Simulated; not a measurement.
# Ru_Al in AlN (P6_3mc), charge +2

Aim: the structure, spin and electronic states of Ru_Al in AlN (P6_3mc) with charge +2. The model is a cell of 72 host atoms with 1 Al taken out and 1 Ru put in.

Method: plane-wave PAW DFT, r2SCAN; relaxation and single points of a defect supercell at fixed charge in a uniform background.

## 1. The structure

The cell holds 72 atoms: 35 Al, 36 N and 1 Ru. Cell: a = 9.320 Å, b = 9.320 Å, c = 9.956 Å, α = 90.0°, β = 90.0°, γ = 120.0°. It derives from AlN (space group P6_3mc). Nearest the centre at fractional (0.444, 0.556, 0.500): Ru34 at 0.00 Å, N11 at 1.89 Å, N43 at 1.89 Å, N35 at 1.89 Å, N40 at 1.90 Å, Al9 at 3.07 Å, Al13 at 3.07 Å, Al41 at 3.07 Å. The cell carries charge +2.

As a file:

```xyz
72
Lattice="9.3196 0.0000 0.0000 -4.6598 8.0710 0.0000 0.0000 0.0000 9.9565" Properties=species:S:1:pos:R:3 pbc="T T T"
Al    1.5533    0.8968    2.4852
Al    0.0000    1.7936    4.9743
N     1.5533    0.8968    4.3848
N     0.0000    1.7936    1.8957
Al    1.5533    0.8968    7.4634
Al    0.0000    1.7936    9.9525
N     1.5533    0.8968    9.3631
N     0.0000    1.7936    6.8739
Al    0.0000    3.5871    2.4852
Al   -1.5533    4.4839    4.9743
N     0.0000    3.5871    4.3848
N    -1.5533    4.4839    1.8957
Al    0.0000    3.5871    7.4634
Al   -1.5533    4.4839    9.9525
N     0.0000    3.5871    9.3631
N    -1.5533    4.4839    6.8739
Al   -1.5533    6.2774    2.4852
Al   -3.1065    7.1742    4.9743
N    -1.5533    6.2774    4.3848
N    -3.1065    7.1742    1.8957
Al   -1.5533    6.2774    7.4634
Al   -3.1065    7.1742    9.9525
N    -1.5533    6.2774    9.3631
N    -3.1065    7.1742    6.8739
Al    4.6598    0.8968    2.4852
Al    3.1065    1.7936    4.9743
N     4.6598    0.8968    4.3848
N     3.1065    1.7936    1.8957
Al    4.6598    0.8968    7.4634
Al    3.1065    1.7936    9.9525
N     4.6598    0.8968    9.3631
N     3.1065    1.7936    6.8739
Al    3.1065    3.5871    2.4852
Ru    1.5533    4.4839    4.9743
N     3.1065    3.5871    4.3848
N     1.5533    4.4839    1.8957
Al    3.1065    3.5871    7.4634
Al    1.5533    4.4839    9.9525
N     3.1065    3.5871    9.3631
N     1.5533    4.4839    6.8739
Al    1.5533    6.2774    2.4852
Al    0.0000    7.1742    4.9743
N     1.5533    6.2774    4.3848
N     0.0000    7.1742    1.8957
Al    1.5533    6.2774    7.4634
Al    0.0000    7.1742    9.9525
N     1.5533    6.2774    9.3631
N     0.0000    7.1742    6.8739
Al    7.7663    0.8968    2.4852
Al    6.2130    1.7936    4.9743
N     7.7663    0.8968    4.3848
N     6.2130    1.7936    1.8957
Al    7.7663    0.8968    7.4634
Al    6.2130    1.7936    9.9525
N     7.7663    0.8968    9.3631
N     6.2130    1.7936    6.8739
Al    6.2130    3.5871    2.4852
Al    4.6598    4.4839    4.9743
N     6.2130    3.5871    4.3848
N     4.6598    4.4839    1.8957
Al    6.2130    3.5871    7.4634
Al    4.6598    4.4839    9.9525
N     6.2130    3.5871    9.3631
N     4.6598    4.4839    6.8739
Al    4.6598    6.2774    2.4852
Al    3.1065    7.1742    4.9743
N     4.6598    6.2774    4.3848
N     3.1065    7.1742    1.8957
Al    4.6598    6.2774    7.4634
Al    3.1065    7.1742    9.9525
N     4.6598    6.2774    9.3631
N     3.1065    7.1742    6.8739
```

Screening for the image-charge correction: ε∞ = (4.49, 4.49, 4.72), ε0 = (8.15, 8.15, 9.65), computed on the host (DFPT, PBEsol, on the r2SCAN cell), and a cell off the functional's own equilibrium shifts the ionic part.

The cell's shortest repeat is 9.3 Å.

Spin is on, and the cell's moment is fixed at 3 μB.

## 2. Geometry, r2SCAN

Random displacements of about 0.05 Å break the site symmetry at the start, so that the relaxation can reach a distorted minimum if there is one. Forces are taken at one point at (¼, ¼, ¼). The cell holds 2 electrons fewer than the neutral one, with a uniform background that keeps it neutral on the whole. The moment is locked at 3 μB to get this spin state; other moments, where tried, are runs of their own.

The input, qp2_M3.relax/input.yaml:

```yaml
crystal:
  lattice:
    - [9.31956554, 9.0e-08, 0.0]
    - [-4.65978284, 8.07098046, 0.0]
    - [0.0, 0.0, 9.95647772]
  atoms:
    - { symbol: Al, position: [0.22222222, 0.11111111, 0.24960167] }
    - { symbol: Al, position: [0.11111111, 0.22222222, 0.49960167] }
    - { symbol: "N", position: [0.22222222, 0.11111111, 0.44039833] }
    - { symbol: "N", position: [0.11111111, 0.22222222, 0.19039833] }
    - { symbol: Al, position: [0.22222222, 0.11111111, 0.74960167] }
    - { symbol: Al, position: [0.11111111, 0.22222222, 0.99960167] }
    - { symbol: "N", position: [0.22222222, 0.11111111, 0.94039833] }
    - { symbol: "N", position: [0.11111111, 0.22222222, 0.69039833] }
    - { symbol: Al, position: [0.22222222, 0.44444444, 0.24960167] }
    - { symbol: Al, position: [0.11111111, 0.55555556, 0.49960167] }
    - { symbol: "N", position: [0.22222222, 0.44444444, 0.44039833] }
    - { symbol: "N", position: [0.11111111, 0.55555556, 0.19039833] }
    - { symbol: Al, position: [0.22222222, 0.44444444, 0.74960167] }
    - { symbol: Al, position: [0.11111111, 0.55555556, 0.99960167] }
    - { symbol: "N", position: [0.22222222, 0.44444444, 0.94039833] }
    - { symbol: "N", position: [0.11111111, 0.55555556, 0.69039833] }
    - { symbol: Al, position: [0.22222222, 0.77777778, 0.24960167] }
    - { symbol: Al, position: [0.11111111, 0.88888889, 0.49960167] }
    - { symbol: "N", position: [0.22222222, 0.77777778, 0.44039833] }
    - { symbol: "N", position: [0.11111111, 0.88888889, 0.19039833] }
    - { symbol: Al, position: [0.22222222, 0.77777778, 0.74960167] }
    - { symbol: Al, position: [0.11111111, 0.88888889, 0.99960167] }
    - { symbol: "N", position: [0.22222222, 0.77777778, 0.94039833] }
    - { symbol: "N", position: [0.11111111, 0.88888889, 0.69039833] }
    - { symbol: Al, position: [0.55555556, 0.11111111, 0.24960167] }
    - { symbol: Al, position: [0.44444444, 0.22222222, 0.49960167] }
    - { symbol: "N", position: [0.55555556, 0.11111111, 0.44039833] }
    - { symbol: "N", position: [0.44444444, 0.22222222, 0.19039833] }
    - { symbol: Al, position: [0.55555556, 0.11111111, 0.74960167] }
    - { symbol: Al, position: [0.44444444, 0.22222222, 0.99960167] }
    - { symbol: "N", position: [0.55555556, 0.11111111, 0.94039833] }
    - { symbol: "N", position: [0.44444444, 0.22222222, 0.69039833] }
    - { symbol: Al, position: [0.55555556, 0.44444444, 0.24960167] }
    - { symbol: Ru, position: [0.44444444, 0.55555556, 0.49960167], spin: 3.0 }
    - { symbol: "N", position: [0.55555556, 0.44444444, 0.44039833] }
    - { symbol: "N", position: [0.44444444, 0.55555556, 0.19039833] }
    - { symbol: Al, position: [0.55555556, 0.44444444, 0.74960167] }
    - { symbol: Al, position: [0.44444444, 0.55555556, 0.99960167] }
    - { symbol: "N", position: [0.55555556, 0.44444444, 0.94039833] }
    - { symbol: "N", position: [0.44444444, 0.55555556, 0.69039833] }
    - { symbol: Al, position: [0.55555556, 0.77777778, 0.24960167] }
    - { symbol: Al, position: [0.44444444, 0.88888889, 0.49960167] }
    - { symbol: "N", position: [0.55555556, 0.77777778, 0.44039833] }
    - { symbol: "N", position: [0.44444444, 0.88888889, 0.19039833] }
    - { symbol: Al, position: [0.55555556, 0.77777778, 0.74960167] }
    - { symbol: Al, position: [0.44444444, 0.88888889, 0.99960167] }
    - { symbol: "N", position: [0.55555556, 0.77777778, 0.94039833] }
    - { symbol: "N", position: [0.44444444, 0.88888889, 0.69039833] }
    - { symbol: Al, position: [0.88888889, 0.11111111, 0.24960167] }
    - { symbol: Al, position: [0.77777778, 0.22222222, 0.49960167] }
    - { symbol: "N", position: [0.88888889, 0.11111111, 0.44039833] }
    - { symbol: "N", position: [0.77777778, 0.22222222, 0.19039833] }
    - { symbol: Al, position: [0.88888889, 0.11111111, 0.74960167] }
    - { symbol: Al, position: [0.77777778, 0.22222222, 0.99960167] }
    - { symbol: "N", position: [0.88888889, 0.11111111, 0.94039833] }
    - { symbol: "N", position: [0.77777778, 0.22222222, 0.69039833] }
    - { symbol: Al, position: [0.88888889, 0.44444444, 0.24960167] }
    - { symbol: Al, position: [0.77777778, 0.55555556, 0.49960167] }
    - { symbol: "N", position: [0.88888889, 0.44444444, 0.44039833] }
    - { symbol: "N", position: [0.77777778, 0.55555556, 0.19039833] }
    - { symbol: Al, position: [0.88888889, 0.44444444, 0.74960167] }
    - { symbol: Al, position: [0.77777778, 0.55555556, 0.99960167] }
    - { symbol: "N", position: [0.88888889, 0.44444444, 0.94039833] }
    - { symbol: "N", position: [0.77777778, 0.55555556, 0.69039833] }
    - { symbol: Al, position: [0.88888889, 0.77777778, 0.24960167] }
    - { symbol: Al, position: [0.77777778, 0.88888889, 0.49960167] }
    - { symbol: "N", position: [0.88888889, 0.77777778, 0.44039833] }
    - { symbol: "N", position: [0.77777778, 0.88888889, 0.19039833] }
    - { symbol: Al, position: [0.88888889, 0.77777778, 0.74960167] }
    - { symbol: Al, position: [0.77777778, 0.88888889, 0.99960167] }
    - { symbol: "N", position: [0.88888889, 0.77777778, 0.94039833] }
    - { symbol: "N", position: [0.77777778, 0.88888889, 0.69039833] }
  host:
    repeats: [3, 3, 2]
    atoms:
      - { symbol: Al, position: [0.66666667, 0.33333333, 0.49920333] }
      - { symbol: Al, position: [0.33333333, 0.66666667, 0.99920333] }
      - { symbol: "N", position: [0.66666667, 0.33333333, 0.88079667] }
      - { symbol: "N", position: [0.33333333, 0.66666667, 0.38079667] }
total_charge: 2
basis:
  ecutwfc: 500
  xc_grid: 2
hamiltonian:
  xc: r2scan
  pseudopotentials: { kind: paw, paw: { folder: soft_1 } }
kpoints:
  mp_grid: { grid: [1, 1, 1], shift: [0.25, 0.25, 0.25] }
magnetization:
  spin_polarized: true
  initial_magnetization: 3
  spin_locking: { lock_magnetization: hard }
scf:
  occupations: { method: fixed }
  max_iter: 80
output:
  forces: true
  charged_corrections:
    epsilon: [4.49, 4.49, 4.72]
    static_epsilon: [8.15, 8.15, 9.65]
    defect_position: [0.444444, 0.555556, 0.499602]
relax:
  f_tol: 0.02
  max_steps: 80
  random_displacement: { amplitude: 0.05, seed: 1512 }
checkpoint:
  write: "../qp2_M3.relax.run"
  compress: false
  write_wavefunctions: true
  write_every: 100000
```

Run with:

```console
$ dft run input.yaml --threads 4 --pin off --max-ram 15073MiB --backend cpu --events-out ev --progress --plain --runs-dir out
```

Numbers of over 12 decimals in the logs are rounded to 6 here.

The log of the run:

```text
[... repeated set-up lines and file paths are left out, and long positions are rounded to six places ...]
Warning: This run holds its total moment fixed (magnetization.spin_locking.lock_magnetization: hard) and mixes its density by anderson or broyden (scf.mixing.algorithm, typed or taken by auto). [...]
Engine: dft, aarch64-unknown-linux-gnu
Pseudopotentials: kind: paw
Pseudopotential: Al, paw, valence charge 3, recommended cutoff 500 eV (meta_gga), soft_1/Al.paw
Pseudopotential: N, paw, valence charge 5, recommended cutoff 500 eV (meta_gga), soft_1/N.paw
Pseudopotential: Ru, paw, valence charge 16, recommended cutoff 500 eV (meta_gga), soft_1/Ru.paw
Functional definition: r2SCAN
  parameter k0 = 0.174
  parameter k1 = 0.065
  parameter a1 = 4.9479
  exchange = r2scan_x(k0 = k0, k1 = k1, a1 = a1)
  correlation = r2scan_c
Crystal: 72 atoms, lattice volume = 748.907 Å³
Basis set: ecut = 500 eV, 18913 PW (Γ), exchange–correlation on 144×144×150 points (8 copies of the dense FFT grid, shifted against one another)
Bands: 223, of which v1, the nominal top of the filled ones, is band 150 counted from 1 (149 counted from 0)
Symmetry: 1 space group operations
k-points: 1
Non-local potential: Al, projectors of the file, l = 0: 2, l = 1: 2, l = 2: 1
Non-local potential: N, projectors of the file, l = 0: 2, l = 1: 2, l = 2: 1
Non-local potential: Ru, projectors of the file, l = 0: 3, l = 1: 2, l = 2: 2, l = 3: 1
PAW form: soft (Blöchl's): semilocal exchange-correlation on the pseudo side does not see the compensation charge
PAW frozen core: Al, regenerated for the run's functional (the file was generated under x = pbe(κ = 0.804, μ = 0.219515), c = pbe(β = 0.066725))
PAW frozen core: N, regenerated for the run's functional (the file was generated under x = pbe(κ = 0.804, μ = 0.219515), c = pbe(β = 0.066725))
PAW frozen core: Ru, regenerated for the run's functional (the file was generated under x = pbe(κ = 0.804, μ = 0.219515), c = pbe(β = 0.066725))
PAW one-centre angular grid: Al, 302 points (default); XC on 160 Gauss nodes
PAW one-centre angular grid: N, 302 points (default); XC on 160 Gauss nodes
PAW one-centre angular grid: Ru, 590 points (default); XC on 160 Gauss nodes
Initial density: superposition of atomic densities (chi_scale 0.1, normalization cell, long waves kept (reshape's long-wave potential 0.03 eV rms))
Starting moments: Σ|m| = 3 μB on 1 of 72 sites
Initial wavefunctions: pseudopotential atomic-orbital guess
Functional: x = r2scan, c = r2scan; τ floored in thin density (d = 2e-4 eV/Å³)
SCF iter   1: F=—  HF=-38829.720270 eV  |F-HF|=—  |Δ(HF+E_count)|=         —  Δρ=7.55e-2 (↑7.55e-2 ↓7.23e-2)  dr2=2.07e2  dr2_τ=5.36e0  dr2_m=8.47e-1  M=3.000 μB ∫|m|=3.129 μB  β_m=1.20  ethr=3.10e-3  ⟨swp⟩=5.0  Hψ=1534  notcnv=0  defer=140
preconditioner: auto → Resta (q_TF=auto, 2.341 Å⁻¹)  ε∞=3.3  [insulator: Δε(μ)=0.103 eV  Ē_g=15.106 eV  n_scr=162 (ndim 8)  ℏωp=23.1 eV  f_vac=0.000  ε∞_Penn≈3.3]
spin=Collinear: Resta preconditioning applied to the charge; magnetization (m = ρ↑ − ρ↓) channel mixes plain (no charge-response kernel on spin).
SCF iter   2: F=—  HF=-38788.564904 eV  |F-HF|=—  |Δ(HF+E_count)|=    4.12e1  Δρ=3.62e-2 (↑3.62e-2 ↓3.57e-2)  dr2=4.90e1  dr2_τ=5.81e-1  dr2_m=4.06e-2  M=3.000 μB ∫|m|=3.186 μB  β_m=1.20  ethr=3.10e-3  ⟨swp⟩=3.0  Hψ=773  notcnv=0  defer=143  κ⁻¹=1.0e0(r=1)
SCF iter   3: F=—  HF=-38783.550804 eV  |F-HF|=—  |Δ(HF+E_count)|=    5.01e0  Δρ=1.97e-2 (↑1.85e-2 ↓1.97e-2)  dr2=8.11e0  dr2_τ=7.64e-2  dr2_m=4.26e-2  M=3.000 μB ∫|m|=3.186 μB  β_m=1.20  ethr=3.10e-3  ⟨swp⟩=2.0  Hψ=754  notcnv=0  defer=141  κ⁻¹=6.4e-2(r=2)
SCF iter   4: F=—  HF=-38784.062524 eV  |F-HF|=—  |Δ(HF+E_count)|=   5.12e-1  Δρ=1.24e-2 (↑1.21e-2 ↓1.24e-2)  dr2=2.60e0  dr2_τ=4.53e-2  dr2_m=2.69e-2  M=3.000 μB ∫|m|=3.178 μB  β_m=1.20  ethr=2.71e-3  ⟨swp⟩=2.5  Hψ=617  notcnv=0  defer=143  κ⁻¹=2.3e-2(r=3)
SCF iter   5: F=—  HF=-38784.256070 eV  |F-HF|=—  |Δ(HF+E_count)|=   1.94e-1  Δρ=7.73e-3 (↑7.73e-3 ↓7.71e-3)  dr2=9.03e-1  dr2_τ=1.55e-2  dr2_m=1.09e-3  M=3.000 μB ∫|m|=3.158 μB  β_m=1.20  ethr=8.70e-4  ⟨swp⟩=2.0  Hψ=313  notcnv=0  defer=143  κ⁻¹=3.9e-3(r=4)
SCF iter   6: F=—  HF=-38784.323322 eV  |F-HF|=—  |Δ(HF+E_count)|=   6.73e-2  Δρ=1.59e-3 (↑1.34e-3 ↓1.59e-3)  dr2=4.43e-2  dr2_τ=1.20e-3  dr2_m=7.72e-4  M=3.000 μB ∫|m|=3.138 μB  β_m=1.20  ethr=3.02e-4  ⟨swp⟩=2.0  Hψ=388  notcnv=0  defer=143  κ⁻¹=5.5e-4(r=5)
SCF iter   7: F=—  HF=-38784.331430 eV  |F-HF|=—  |Δ(HF+E_count)|=   8.11e-3  Δρ=7.77e-4 (↑7.64e-4 ↓7.77e-4)  dr2=8.73e-3  dr2_τ=1.94e-4  dr2_m=2.28e-5  M=3.000 μB ∫|m|=3.141 μB  β_m=1.20  ethr=1.48e-5  ⟨swp⟩=2.0  Hψ=568  notcnv=0  defer=143  κ⁻¹=3.7e-5(r=6)
SCF iter   8: F=—  HF=-38784.331938 eV  |F-HF|=—  |Δ(HF+E_count)|=   5.08e-4  Δρ=3.59e-4 (↑3.59e-4 ↓3.56e-4)  dr2=2.01e-3  dr2_τ=3.71e-5  dr2_m=1.37e-5  M=3.000 μB ∫|m|=3.142 μB  β_m=1.20  ethr=2.92e-6  ⟨swp⟩=2.0  Hψ=681  notcnv=0  defer=143  κ⁻¹=1.0e-5(r=7)
SCF iter   9: F=—  HF=-38784.332373 eV  |F-HF|=—  |Δ(HF+E_count)|=   4.35e-4  Δρ=1.78e-4 (↑1.78e-4 ↓1.73e-4)  dr2=5.61e-4  dr2_τ=8.13e-6  dr2_m=4.47e-6  M=3.000 μB ∫|m|=3.141 μB  β_m=1.20  ethr=6.72e-7  ⟨swp⟩=2.5  Hψ=573  notcnv=0  defer=143  κ⁻¹=2.6e-6(r=8)
[...]
relax step   7: F+E_penalty+E_count = -38787.26694840 eV  Δ(F+E_penalty+E_count) = -8.520e-5 eV  max|allowed force component| = 2.909e-3 eV/Å  Δτ_max = 0.0013 Å  (6 SCF iters, accepted)
NSCF: frozen V_eff on 1 k-points
the band table was solved once a step of the walk had ended and its energy, with any forces and stress, was formed, with the checks that follow a solve (2445 applications of the Hamiltonian). They found nothing against the state; [...]
iter 1 solved again at ethr=1.96e-11 eV; its pass at ethr=3.10e-3 eV (dr2=5.87e-8 eV) is discarded
SCF iter   1: F=—  HF=-38787.266948 eV  |F-HF|=—  |Δ(HF+E_count)|=         —  Δρ=1.97e-6 (↑1.94e-6 ↓1.97e-6)  dr2=5.87e-8  dr2_τ=8.33e-10  dr2_m=1.62e-9  M=3.000 μB ∫|m|=3.166 μB  β_m=1.20  ethr=1.96e-11  ⟨swp⟩=1.0  Hψ=1242  notcnv=0
SCF iter   2: F=-38787.266948 eV  HF=-38787.266948 eV  |F-HF|=9.44e-9  |Δ(HF+E_count)|=   1.19e-8  Δρ=1.42e-6 (↑1.42e-6 ↓1.39e-6)  dr2=3.13e-8  dr2_τ=3.64e-10  dr2_m=3.99e-10  M=3.000 μB ∫|m|=3.166 μB  ethr=1.96e-11  ⟨swp⟩=3.0  Hψ=977  notcnv=0
SCF 8 converged in 2 iterations: F = -38787.266948 eV  dr2 = 3.13e-8
NSCF: frozen V_eff on 1 k-points
the band table was solved once a step of the walk had ended and its energy, with any forces and stress, was formed, with the checks that follow a solve (1609 applications of the Hamiltonian). They found nothing against the state; [...]
SCF converged after 2 iterations
Stability not checked: this state was not tested for a lower state beside it, because the mixer in use, unlike msr1, does not test its closes by its own steps (another_mixer; see scf.mixing.algorithm and scf.lower_state_search)
Magnetization: 3.0000 μB (151.0000 up, 148.0000 down)
Absolute magnetization: 3.1697 μB (∫|ρ↑−ρ↓|, with the PAW one-centre terms)
Spin contamination: 0.0181 ħ² per cell (⟨S²⟩ above its minimum at these occupations)
Per-site moments (μB) at R_I (Å): [(1.4248117116148185e-5, 0.775725), (0.00591358, 0.767401), (0.000822326, 0.769418), [... 69 left out ...]
Free energy (F): -38787.266948 eV
Harris-Foulkes:  -38787.266948 eV  (|F-HF|=9.44e-9)
Internal energy: -38787.266948 eV  (E = F + TS)
E sigma→0 (E₀):  -38787.266948 eV
Fermi energy:    8.388837 (↑ 8.388837, ↓ 6.952937) eV
--- Per-component energies (eV) ---
  E_band       = 121.907111
  E_kinetic    = 6078.894045
  E_local      = -10550.007092  (includes V_loc(G=0)·N_el)
  E_nonlocal   = 1971.474012
  E_hartree    = 3986.642569
  E_xc         = -3572.491184
  E_vxc        = -4419.721419  (∫ρ·V_xc dr)
  E_paw        = -24820.819423  (= ΣΔE_a)
  E_vpaw       = -1172.562397  (= ΣTr[D̂ρ^β])
  E_aug_tail   = 0.001029  (compensation charges beyond the density's cutoff)
  E_vtau       = 240.543469  (kinetic-family band-sum trace: ∫τ·v_τ [+ j·A + Jᵃ·Aᵃ] dr)
  E_ewald      = -11877.481836
  E_core_change = -3.479069  (= ΣΔE_core)
  E_smearing   = -0.000000  (= −TS)
  E_closure    = 0.000000  (closes the sum)
  E_deformation_potential = 34.933135  (in the stress; not in F)
  Σ components = -38787.266948   (vs F -38787.266948, Δ=0.00e0)
--- Forces (eV/Å), atoms counted from 1 ---
  atom   1  Al     0.00012951     0.00002060     0.00021642
  atom   2  Al     0.00040396     0.00037150    -0.00001665
  [... 6 atoms left out ...]
  atom   9  Al     0.00020614    -0.00034542     0.00229039
  [... 1 atom left out ...]
  atom  11  N     -0.00232916    -0.00054960    -0.00124512
  [... 1 atom left out ...]
  atom  13  Al     0.00004638     0.00017707    -0.00045403
  [... 20 atoms left out ...]
  atom  34  Ru     0.00268632     0.00132723    -0.00190450
  atom  35  N     -0.00023485    -0.00190472     0.00225939
  [... 1 atom left out ...]
  atom  37  Al    -0.00047935    -0.00008081    -0.00193938
  [... 2 atoms left out ...]
  atom  40  N      0.00079576     0.00047951     0.00159999
  atom  41  Al     0.00054753    -0.00004102     0.00017870
  [... 1 atom left out ...]
  atom  43  N     -0.00177275     0.00070691     0.00110017
  [... 1 atom left out ...]
  atom  45  Al    -0.00059704    -0.00028182    -0.00078968
  [... 27 atoms left out ...]
  max |Σ_I F_I| component: 1.19e-2 eV/Å
--- Charged-cell corrections in eV (Makov–Payne, q = +2.000 e, ε = [8.150, 8.150, 9.650]) ---
  F (periodic)     = -38787.266948  (uncorrected; the corrections below are reported, never added to it)
  E_corr1          = +1.051110  (monopole, q²α_M/2ε̄L, of the cell on which ε is isotropic)
  F Makov-Payne    = -38786.215838  (F + E_corr1; no measured alignment; for a localised charge, not one spread in a band: unchecked)
  no potential alignment in this run, which stands beside a crystal: run the host's input off dft write-host-input, and read the two finished runs by dft place-levels (neither reads a slab, a wire or a sheet, whose cell leaves a vacuum)
--- Band table (eV) ---
  k-point 0 ↑: bands = ["-69.4644", "-38.7942", "-38.7335", "-38.6809", [... 215 left out ...] "18.0623", "18.1009", "18.1474", "18.1879"]
  k-point 0 ↓: bands = ["-67.5903", "-37.0517", "-36.6083", "-36.5968", [... 215 left out ...] "18.0874", "18.1237", "18.1986", "18.2295"]
--- Relaxed structure (7 steps of the walk, 7 accepted, 0 SCFs on fresh bases) ---
  F+E_penalty+E_count = -38787.26694840 eV   max|allowed force component| = 2.909e-3 eV/Å
  atoms:
    - { symbol: Al, position: [0.221824, 0.109929, 0.249302] }
    - { symbol: Al, position: [0.105700, 0.212780, 0.502680] }
    [... 6 atoms left out ...]
    - { symbol: Al, position: [0.217734, 0.441064, 0.243862] }
    [... 1 atom left out ...]
    - { symbol: N, position: [0.210393, 0.433821, 0.440423] }
    [... 1 atom left out ...]
    - { symbol: Al, position: [0.214096, 0.439908, 0.752191] }
    [... 20 atoms left out ...]
    - { symbol: Ru, position: [0.443163, 0.557107, 0.492412] }
    - { symbol: N, position: [0.556811, 0.443276, 0.439329] }
    [... 1 atom left out ...]
    - { symbol: Al, position: [0.558677, 0.441539, 0.752361] }
    [... 2 atoms left out ...]
    - { symbol: N, position: [0.443647, 0.556800, 0.685731] }
    - { symbol: Al, position: [0.559155, 0.782519, 0.243925] }
    [... 1 atom left out ...]
    - { symbol: N, position: [0.566441, 0.789952, 0.440555] }
    [... 1 atom left out ...]
    - { symbol: Al, position: [0.560433, 0.786216, 0.752221] }
    [... 27 atoms left out ...]
```

Elapsed: 3.5 min, on 4 threads of Arm Neoverse V1, shared host; peak memory 2.7 GiB; 14 min of CPU time.

(Part 1 of 2 ends here.)

[Logs are printed without paths, hosts, clocks, repeated set-up lines and the standing remarks that a program may print on its own settings, such as how far it seeks lower states.]

[Hosts, paths, dates, database ids (printed as entryN), source tags and the programs' standing remarks are cut or masked in the printed files.]

[A defect's name tells the site on which it was built; relaxed atoms can leave that site.]

[For some hosts the program warned that the k-mesh of the response run may be too coarse for force constants and the static dielectric constant; such warnings are not shown here.]
